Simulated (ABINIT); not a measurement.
# Ag (Silver): phonons and their coupling to the electrons, part 2 of 5

How strong is the electron-phonon coupling in Ag (Silver)?

ABINIT 10.8.3; DFT PBEsol, scalar-relativistic, plane waves, PseudoDojo norm-conserving pseudopotentials.

So far. Step 3 (Relaxation): The volume changes by -2.2 % in this run and stands -2.2 % from the first cell. Step 4 (Self-consistent run for the response): The cell stands at -2.0 GPa: the relaxation ran with a smoothed and higher cutoff, and the difference is a stress of the finite basis. The relaxed cell has a = 4.055 Å (conventional setting).

## (5) Zone-centre response

At q = 0 one unit cell holds all displacements. The response is solved for single atoms along the cell's directions, and symmetry skips those that follow from others. The crystal is treated as a metal, which screens a static field, so no field response is asked.

File dfpt_gamma.abi:

```

# common to the responses
getwfk_filepath "gso_WFK"
kptopt 2
nqpt 1
qpt 0.0 0.0 0.0
asr 0
chneut 0

# displacements
rfphon 1
rfatpol 1 1
rfdir 1 1 1
tolvrs 1.0d-10
prtwf 0
prtpot 1

# basis, mesh and filling
ecut 37.0
ngkpt 12 12 12
nshiftk 1
shiftk 0.0 0.0 0.0
istwfk *1
occopt 7
tsmear 0.01
nband 16
nstep 100
diemac 1000000.0
prtebands 0
prtgsr 0

# cell and atoms
acell 5.418814084 5.418814084 5.418814084
rprim 
    0.0 0.7071067812 0.7071067812
    0.7071067812 0.0 0.7071067812
    0.7071067812 0.7071067812 0.0
ntypat 1
znucl 47
natom 1
typat 1
xred 
    0.0 0.0 0.0
pp_dirpath "./pseudo"
pseudos "Ag.upf"
```

Run with:

```console
$ OMP_NUM_THREADS=1 mpirun -n 8 abinit dfpt_gamma.abi > dfpt_gamma.log
```

Numbers of over 12 decimals in the logs are rounded to 6 here.

dfpt_gamma.abo, the main output file:

```text
[banners, grids, parts of the stress and lines that vanish by symmetry left out]
- input  file    -> dfpt_gamma.abi
- output file    -> dfpt_gamma.abo
- root for input  files -> dfpt_gammai
- root for output files -> dfpt_gammao

 Symmetries : space group Fm -3 m (#225); Bravais cF (face-center cubic)
================================================================================
 Values of the parameters that define the memory need of the present run (RF).
     intxc =       0      iscf =       7    lmnmax =       6     lnmax =       6
     mgfft =      30  mpssoang =       3    mqgrid =    3001     natom =       1
  nloc_mem =       1    nspden =       1   nspinor =       1    nsppol =       1
      nsym =      48    n1xccc =    2501    ntypat =       1    occopt =       7
   xclevel =       2
-    mband =          16        mffmem =           1         mkmem =         109
-   mkqmem =         109        mk1mem =         109           mpw =        1243
      nfft =       27000          nkpt =         868
- my_mband =          16
================================================================================
================================================================================

--------------------------------------------------------------------------------
------------- Echo of variables that govern the present computation ------------
--------------------------------------------------------------------------------
-
- outvars: echo of selected default values
-   iomode0 =  0 , fftalg0 =312 , wfoptalg0 =  0
-
- outvars: echo of global parameters not present in the input file
-  max_nthreads =    1
-
 -outvars: echo values of preprocessed input variables --------
            acell      5.4188140840E+00  5.4188140840E+00  5.4188140840E+00 Bohr
              amu      1.07868200E+02
              asr           0
           chneut           0
             ecut      3.70000000E+01 Hartree
-          fftalg         312
           istwfk        1    0    0    0    0    0    1    0    0    0
                         0    0    0    0    0    0    0    0    0    0
                         0    0    0    0    0    0    0    0    0    0
                         0    0    0    0    0    0    0    0    0    0
                         0    0    0    0    0    0    0    0    0    0
                       outvar_i_n : Printing only first  50 k-points.
              ixc     -116133
              kpt      0.00000000E+00  0.00000000E+00  0.00000000E+00
                       8.33333333E-02  0.00000000E+00  0.00000000E+00
                       1.66666667E-01  0.00000000E+00  0.00000000E+00
                       2.50000000E-01  0.00000000E+00  0.00000000E+00
                       [...]
                       outvar_i_n : Printing only first  50 k-points.
           kptopt           2
         kptrlatt       12    0    0      0   12    0      0    0   12
          kptrlen      6.50257690E+01
P           mkmem         109
P          mkqmem         109
P          mk1mem         109
            natom           1
            nband          16
           nbdbuf           2
            ngfft          30      30      30
             nkpt         868
             nqpt           1
            nstep         100
             nsym          48
           ntypat           1
              occ      2.000000  2.000000  2.000000  2.000000  2.000000  2.000000
                       2.000000  2.000000  2.000000  1.000000  0.000000  0.000000
                       0.000000  0.000000  0.000000  0.000000
                       2.000000  2.000000  2.000000  2.000000  2.000000  2.000000
                       [...]
                       prtocc : prtvol=0, do not print more k-points.
           occopt           7
        optdriver           1
        prtebands           0
           prtgsr           0
           prtpot           1
            prtwf           0
           rfphon           1
            rprim      0.0000000000E+00  7.0710678120E-01  7.0710678120E-01
                       7.0710678120E-01  0.0000000000E+00  7.0710678120E-01
                       7.0710678120E-01  7.0710678120E-01  0.0000000000E+00
          spgroup         225
           symrel      1  0  0   0  1  0   0  0  1      -1  0  0   0 -1  0   0  0 -1
                       0 -1  1   0 -1  0   1 -1  0       0  1 -1   0  1  0  -1  1  0
                      -1  0  0  -1  0  1  -1  1  0       1  0  0   1  0 -1   1 -1  0
                       0  1 -1   1  0 -1   0  0 -1       0 -1  1  -1  0  1   0  0  1
                       [...]
           tolvrs      1.00000000E-10
            typat      1
              wtk        0.00058    0.00116    0.00116    0.00116    0.00116    0.00116
                         0.00058    0.00116    0.00116    0.00116    0.00116    0.00116
                         0.00116    0.00116    0.00116    0.00116    0.00116    0.00116
                         0.00116    0.00116    0.00116    0.00116    0.00116    0.00116
                       [...]
                       outvars : Printing only first  50 k-points.
            znucl       47.00000

================================================================================

 chkinp: Checking input parameters for consistency.

================================================================================
== DATASET  1 ==================================================================
-   mpi_nproc: 8, omp_nthreads: 1 (-1 if OMP is not activated)

--- !DatasetInfo
iteration_state: {dtset: 1, }
dimensions: {natom: 1, nkpt: 868, mband: 16, nsppol: 1, nspinor: 1, nspden: 1, mpw: 1243, }
cutoff_energies: {ecut:  37.0, pawecutdg:  -1.0, }
electrons: {nelect:   1.90000000E+01, charge:   0.00000000E+00, occopt:   7.00000000E+00, tsmear:   1.00000000E-02, }
meta: {optdriver: 1, rfphon: 1, }
...

 mkfilename: getwfk from: gso_WFK

 Real(R)+Recip(G) space primitive vectors, cartesian coordinates (Bohr,Bohr^-1):
 R(1)=  0.0000000  3.8316802  3.8316802  G(1)= -0.1304911  0.1304911  0.1304911
 R(2)=  3.8316802  0.0000000  3.8316802  G(2)=  0.1304911 -0.1304911  0.1304911
 R(3)=  3.8316802  3.8316802  0.0000000  G(3)=  0.1304911  0.1304911 -0.1304911
 Unit cell volume ucvol=  1.1251172E+02 bohr^3
 Angles (23,13,12)=  6.00000000E+01  6.00000000E+01  6.00000000E+01 degrees
 setup1 : take into account q-point for computing boxcut.

 getcut: wavevector=  0.0000  0.0000  0.0000  ngfft=  30  30  30
         ecut(hartree)=     37.000   => boxcut(ratio)=   2.02410

--- Pseudopotential description ------------------------------------------------
- pspini: atom type   1  psp file is ./pseudo/Ag.upf

   5.25270417E+02                                ecore*ucvol(ha*bohr**3)
--------------------------------------------------------------------------------

 ==>  initialize data related to q vector <==

 The list of irreducible perturbations for this q vector is:
    1)    idir= 1    ipert=   1

================================================================================

 The perturbation idir=   2  ipert=   1 is
 symmetric of a previously calculated perturbation.
 So, its SCF calculation is not needed.

 The perturbation idir=   3  ipert=   1 is
 symmetric of a previously calculated perturbation.
 So, its SCF calculation is not needed.

--------------------------------------------------------------------------------
 Perturbation wavevector (in red.coord.)   0.000000  0.000000  0.000000
 Perturbation : displacement of atom   1   along direction   1
 Found     4 symmetries that leave the perturbation invariant.
 symkpt : the number of k-points, thanks to the symmetries,
 is reduced to   280 .

--------------------------------------------------------------------------------

--------------------------------------------------------------------------------

 dfpt_looppert : total number of electrons, from k and k+q
  fully or partially occupied states are    1.900000E+01 and    1.900000E+01.
 Initialisation of the first-order wave-functions :
  ireadwf=   0

--- !BeginCycle
iteration_state: {dtset: 1, }
solver: {iscf: 7, nstep: 100, nline: 4, wfoptalg: 0, }
tolerances: {tolvrs: 1.00E-10, }
...

     iter   2DEtotal(Ha)        deltaE(Ha) residm    vres2
-ETOT  1  0.843283     -6.183E+03 3.006E+01 4.478E+02
 ETOT  2  5.79761540257095E-03 -8.375E-01 1.948E-02 2.091E+01
 ETOT  3 -3.44930775781904E-03 -9.247E-03 4.970E-05 9.106E-02
 ETOT  4 -3.49870167383415E-03 -4.939E-05 1.252E-06 7.969E-03
 ETOT  5 -3.50576873870523E-03 -7.067E-06 2.286E-08 1.250E-04
 ETOT  6 -3.50580491203800E-03 -3.617E-08 7.041E-10 6.185E-06
 ETOT  7 -3.50580565600467E-03 -7.440E-10 1.461E-11 4.440E-06
 ETOT  8 -3.50580842541603E-03 -2.769E-09 1.678E-12 1.514E-09
 ETOT  9 -3.50580836175141E-03  6.366E-11 3.763E-14 7.934E-12

 At SCF step    9       vres2   =  7.93E-12 < tolvrs=  1.00E-10 =>converged.
================================================================================

 ----iterations are completed or convergence reached----

 Mean square residual over all n,k,spin=   34.755E-17; max=  37.627E-15

 Thirteen components of 2nd-order total energy (hartree) are
 1,2,3: 0th-order hamiltonian combined with 1st-order wavefunctions
     kin0=   6.68720764E+03 eigvalue=   1.21328932E+02  local=  -3.59385222E+03
 4,5,6: 1st-order hamiltonian combined with 1st and 0th-order wfs
 loc psp =  -6.75287537E+03  Hartree=   1.93627611E+03     xc=  -3.05021165E+02
 note that "loc psp" includes a xc core correction that could be resolved
 7,8,9: eventually, occupation + non-local contributions
    edocc=   2.51634876E+02     enl0=   1.08588255E+03   enl1=  -5.61403808E+03
 1-9 gives the relaxation energy (to be shifted if some occ is /=2.0)
   erelax=  -6.18345673E+03
 10,11,12 Non-relaxation  contributions : frozen-wavefunctions and Ewald
 fr.local=   3.44452668E+03 fr.nonlo=   2.80701830E+03  Ewald=   0.00000000E+00
 13,14 Frozen wf xc core corrections (1) and (2)
 frxc 1  =  -5.96141264E+02  frxc 2 =   5.28049510E+02
 Resulting in :
 2DEtotal=   -0.3505808363E-02 Ha. Also 2DEtotal=   -0.953979054608E-01 eV
    (2DErelax=   -6.1834567270E+03 Ha. 2DEnonrelax=    6.1834532212E+03 Ha)
    (  non-var. 2DEtotal :   -3.5078998440E-03 Ha)

================================================================================

 ---- first-order wavefunction calculations are completed ----

 ==> Compute Derivative Database <==

  2nd-order matrix (non-cartesian coordinates, masses not included,
   asr not included )
     j1       j2             matrix element
  dir pert dir pert     real part     imaginary part

   1    1   1    1        -0.0035079505         0.0000000000
   1    1   2    1        -0.0017539752         0.0000000000
   1    1   3    1        -0.0017539752         0.0000000000
   1    1   2    3         0.0000000000         0.0000000000
   1    1   3    3         0.0000000000         0.0000000000

   2    1   1    1        -0.0017539752         0.0000000000
   2    1   2    1        -0.0035079505         0.0000000000
   2    1   3    1        -0.0017539752         0.0000000000
   2    1   1    3         0.0000000000         0.0000000000
   2    1   3    3         0.0000000000         0.0000000000

   3    1   1    1        -0.0017539752         0.0000000000
   3    1   2    1        -0.0017539752         0.0000000000
   3    1   3    1        -0.0035079505         0.0000000000
   3    1   1    3         0.0000000000         0.0000000000
   3    1   2    3         0.0000000000         0.0000000000

   1    3   2    1         0.0000000000         0.0000000000
   1    3   3    1         0.0000000000         0.0000000000

   2    3   1    1         0.0000000000         0.0000000000
   2    3   3    1         0.0000000000         0.0000000000

   3    3   1    1         0.0000000000         0.0000000000
   3    3   2    1         0.0000000000         0.0000000000

  Dynamical matrix, in cartesian coordinates,
   if specified in the inputs, asr has been imposed
     j1       j2             matrix element
  dir pert dir pert     real part    imaginary part

   1    1   1    1        -0.0001194662         0.0000000000
   1    1   2    1        -0.0000000000         0.0000000000
   1    1   3    1         0.0000000000         0.0000000000

   2    1   1    1        -0.0000000000         0.0000000000
   2    1   2    1        -0.0001194662         0.0000000000
   2    1   3    1         0.0000000000         0.0000000000

   3    1   1    1         0.0000000000         0.0000000000
   3    1   2    1         0.0000000000         0.0000000000
   3    1   3    1        -0.0001194662         0.0000000000

  Phonon wavevector (reduced coordinates) :  0.00000  0.00000  0.00000
 Phonon energies in Hartree :
  -2.464880E-05 -2.464880E-05 -2.464880E-05
 Phonon frequencies in cm-1    :
- -5.409785E+00 -5.409785E+00 -5.409785E+00

== END DATASET(S) ==============================================================
================================================================================

 -outvars: echo values of variables after computation
            acell      5.4188140840E+00  5.4188140840E+00  5.4188140840E+00 Bohr
           etotal     -3.5058083618E-03
            fcart      0.0000000000E+00  0.0000000000E+00  0.0000000000E+00
           strten      0.0000000000E+00  0.0000000000E+00  0.0000000000E+00
================================================================================
```

Run time: 19 s. Hardware: 8 MPI ranks of AMD EPYC 7B13 (Zen 3), shared host.

With one atom there are acoustic modes alone, which should vanish; they come out at 5.41 cm⁻¹ in size, the error that the sum rule removes later.

## (6) Phonons on a q mesh

Linear response treats each wavevector of the 4×4×4 mesh in the unit cell; the first-order potentials are kept for the electron-phonon matrix elements.

File dfpt_q.abi:

```
ndtset 7

# wavevectors
qpt1 0.25 0.0 0.0
qpt2 0.5 0.0 0.0
qpt3 0.25 0.25 0.0
qpt4 0.5 0.25 0.0
qpt5 -0.25 0.25 0.0
qpt6 0.5 0.5 0.0
qpt7 -0.25 0.5 0.25

# displacements
getwfk_filepath "gso_WFK"
getwfq_filepath "gso_WFK"
kptopt 3
nqpt 1
rfphon 1
rfatpol 1 1
rfdir 1 1 1
tolvrs 1.0d-10
prtwf 0
prtpot 1

# basis, mesh and filling
ecut 37.0
ngkpt 12 12 12
nshiftk 1
shiftk 0.0 0.0 0.0
istwfk *1
occopt 7
tsmear 0.01
nband 16
nstep 100
diemac 1000000.0
prtebands 0
prtgsr 0

# cell and atoms
acell 5.418814084 5.418814084 5.418814084
rprim 
    0.0 0.7071067812 0.7071067812
    0.7071067812 0.0 0.7071067812
    0.7071067812 0.7071067812 0.0
ntypat 1
znucl 47
natom 1
typat 1
xred 
    0.0 0.0 0.0
pp_dirpath "./pseudo"
pseudos "Ag.upf"
```

Run with:

```console
$ OMP_NUM_THREADS=1 mpirun -n 8 abinit dfpt_q.abi > dfpt_q.log
```

dfpt_q.abo, the main output file:

```text
[banners, grids, parts of the stress and lines that vanish by symmetry left out]
- input  file    -> dfpt_q.abi
- output file    -> dfpt_q.abo
- root for input  files -> dfpt_qi
[...]
DATASET    1 : space group Fm -3 m (#225); Bravais cF (face-center cubic)
[...]
nfft =       27000          nkpt =        1728
[...]
DATASET    2 : space group Fm -3 m (#225); Bravais cF (face-center cubic)
[...]
nfft =       27000          nkpt =        1728
[...]
DATASET    3 : space group Fm -3 m (#225); Bravais cF (face-center cubic)
[...]
nfft =       27000          nkpt =        1728
[...]
DATASET    4 : space group Fm -3 m (#225); Bravais cF (face-center cubic)
[...]
nfft =       27000          nkpt =        1728
[...]
DATASET    5 : space group Fm -3 m (#225); Bravais cF (face-center cubic)
[...]
nfft =       27000          nkpt =        1728
[...]
DATASET    6 : space group Fm -3 m (#225); Bravais cF (face-center cubic)
[...]
nfft =       27000          nkpt =        1728
[...]
DATASET    7 : space group Fm -3 m (#225); Bravais cF (face-center cubic)
[...]
nfft =       27000          nkpt =        1728
[...]
== DATASET  1 ==================================================================
[...]
cutoff_energies: {ecut:  37.0, pawecutdg:  -1.0, }
[...]
Perturbation : displacement of atom   1   along direction   1
[...]
-ETOT  1   2.190988     -6.943E+03 2.847E+01 3.336E+02
 ETOT  2   1.482745     -7.082E-01 1.625E-02 1.008E+03
 ETOT  3   1.439543     -4.320E-02 1.350E-04 2.889E+01
 ETOT  4   1.437645     -1.897E-03 3.493E-06 2.619E+01
 ETOT  5   1.435402     -2.243E-03 7.581E-07 3.317E-02
[...]
At SCF step   11       vres2   =  9.57E-11 < tolvrs=  1.00E-10 =>converged.
[...]
Perturbation : displacement of atom   1   along direction   2
[...]
-ETOT  1   1.198672     -6.209E+03 3.013E+01 4.657E+02
[...]
At SCF step    9       vres2   =  3.54E-11 < tolvrs=  1.00E-10 =>converged.
[...]
Phonon wavevector (reduced coordinates) :  0.25000  0.00000  0.00000
 Phonon energies in Hartree :
[...]
Phonon frequencies in cm-1    :
-  5.360433E+01  5.360433E+01  1.285500E+02
[...]
== DATASET  2 ==================================================================
[...]
cutoff_energies: {ecut:  37.0, pawecutdg:  -1.0, }
[...]
- 47.00000  19.00000  180301                  znucl, zion, pspdat
[...]
Perturbation : displacement of atom   1   along direction   1
[...]
-ETOT  1   2.772010     -6.538E+03 2.884E+01 2.304E+02
[...]
At SCF step   11       vres2   =  8.01E-11 < tolvrs=  1.00E-10 =>converged.
[...]
Perturbation : displacement of atom   1   along direction   2
[...]
-ETOT  1   3.247847     -6.649E+03 1.252E+01 1.380E+02
[...]
ETOT  9   2.563430      1.191E-10 9.335E-13 1.029E-10
 ETOT 10   2.563430      5.002E-11 3.856E-14 1.599E-12
 At SCF step   10       vres2   =  1.60E-12 < tolvrs=  1.00E-10 =>converged.
[...]
Phonon wavevector (reduced coordinates) : -0.25000  0.50000  0.25000
 Phonon energies in Hartree :
[...]
Phonon frequencies in cm-1    :
-  1.130408E+02  1.462391E+02  1.462391E+02
[...]
fcart7     0.0000000000E+00  0.0000000000E+00  0.0000000000E+00
       
================================================================================
```

The job ended after 21 min (8 MPI ranks).

Numbers from this step:

| Property | Result |
| --- | --- |
| lowest mode on the q mesh (acoustic ones at the zone centre apart) | 53.6 cm⁻¹ |

Frequencies (cm⁻¹) before the sum rule at the irreducible wavevectors but Γ, which is solved apart; negative means imaginary. Frequencies by wavevector:

| q (fractions) | star | mode 1 | mode 2 | mode 3 |
| --- | --- | --- | --- | --- |
| 0.25 0 0 | 8 | 53.6 | 53.6 | 128.6 |
| 0.5 0 0 | 4 | 78.6 | 78.6 | 179 |
| 0.25 0.25 0 | 6 | 82.31 | 82.31 | 130.2 |
| 0.5 0.25 0 | 24 | 97.91 | 115.3 | 163.8 |
| -0.25 0.25 0 | 12 | 77.08 | 117.5 | 153.2 |
| 0.5 0.5 0 | 3 | 117.1 | 117.1 | 175.7 |
| -0.25 0.5 0.25 | 6 | 113 | 146.2 | 146.2 |

[end of part 2 of 5]

[Host names and launcher messages were left out of these logs when they were recorded.]

[Logs are printed without paths, hosts, clocks, repeated set-up lines and the standing remarks that a program may print on its own settings, such as how far it seeks lower states.]

[Hosts, paths, dates, database ids (printed as entryN), source tags and the programs' standing remarks are cut or masked in the printed files.]
